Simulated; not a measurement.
# Calculated records

## ThS (Fm-3m): phonons and vibrational spectra

Symmetry: Fm-3m, No. 225, cubic system. Conventional cell: a = 5.682 Å, b = 5.682 Å, c = 5.682 Å, α = 90.00°, β = 90.00°, γ = 90.00°. Nearest to Th lie 6 S at 2.84 Å. Nearest to S lie 6 Th at 2.84 Å. Farther neighbours and most contacts between anions are not listed.

```
Th S
1.0
     0.00000    2.84100    2.84100
     2.84100    0.00000    2.84100
     2.84100    2.84100    0.00000
Th S
1 1
Direct
  0.00000 0.00000 0.00000
  0.50000 0.50000 0.50000
```

* method: DFT PBEsol, scalar-relativistic, plane waves, PAW
* program: unnamed code
* settings of one run: cutoff 420 eV, 12×12×12 k-mesh, 4×4×4 q-mesh, Methfessel-Paxton occupations, smearing width 0.2 eV, PAW set soft 2
* cost: 4 runs, 4 min in all on 4 threads of Arm Neoverse V2, shared host (the runs of this entry)
* notes: The volume was held at that of the database entry and not relaxed, so the modes belong to a cell under -1.93 GPa at this level. With no gap, or one that is small against the smearing, the frequencies hang on the k mesh and the smearing, most of all near Kohn anomalies. Spin-orbit coupling is left out, which can matter for the heavy elements here. These are harmonic frequencies at zero temperature: anharmonic shifts, linewidths and thermal expansion are left out.
* space group (within 0.01 Å): Fm-3m
* volume per atom: 22.9 Å³
* electronic character: no gap on this mesh
* highest optical mode at the zone centre (no LO-TO term): 284 cm⁻¹
* lowest optical zone-centre mode: 284 cm⁻¹
* lowest mode on the q mesh (acoustic modes at Γ apart): 48.0 cm⁻¹
* highest frequency on the path or at a solved wavevector: 311 cm⁻¹
* zero-point energy per atom: 35.2 meV
* heat capacity at 300 K: 22.9 J/(mol atoms K)
* vibrational entropy at 300 K: 33.5 J/(mol atoms K)
* Debye temperature (second moment): 404 K
* imaginary modes on the 4×4×4 q mesh: none

The structure is a minimum as far as tested: no mode is imaginary at the 8 irreducible wavevectors of the 4×4×4 mesh, and the softest away from the acoustic zeros lies at 48 cm⁻¹. The optical modes at Γ form one degenerate level at 284 cm⁻¹.

[Logs are printed without paths, hosts, clocks, repeated set-up lines and the standing remarks that a program may print on its own settings, such as how far it seeks lower states.]

[Hosts, paths, dates, database ids (printed as entryN), source tags and the programs' standing remarks are cut or masked in the printed files.]
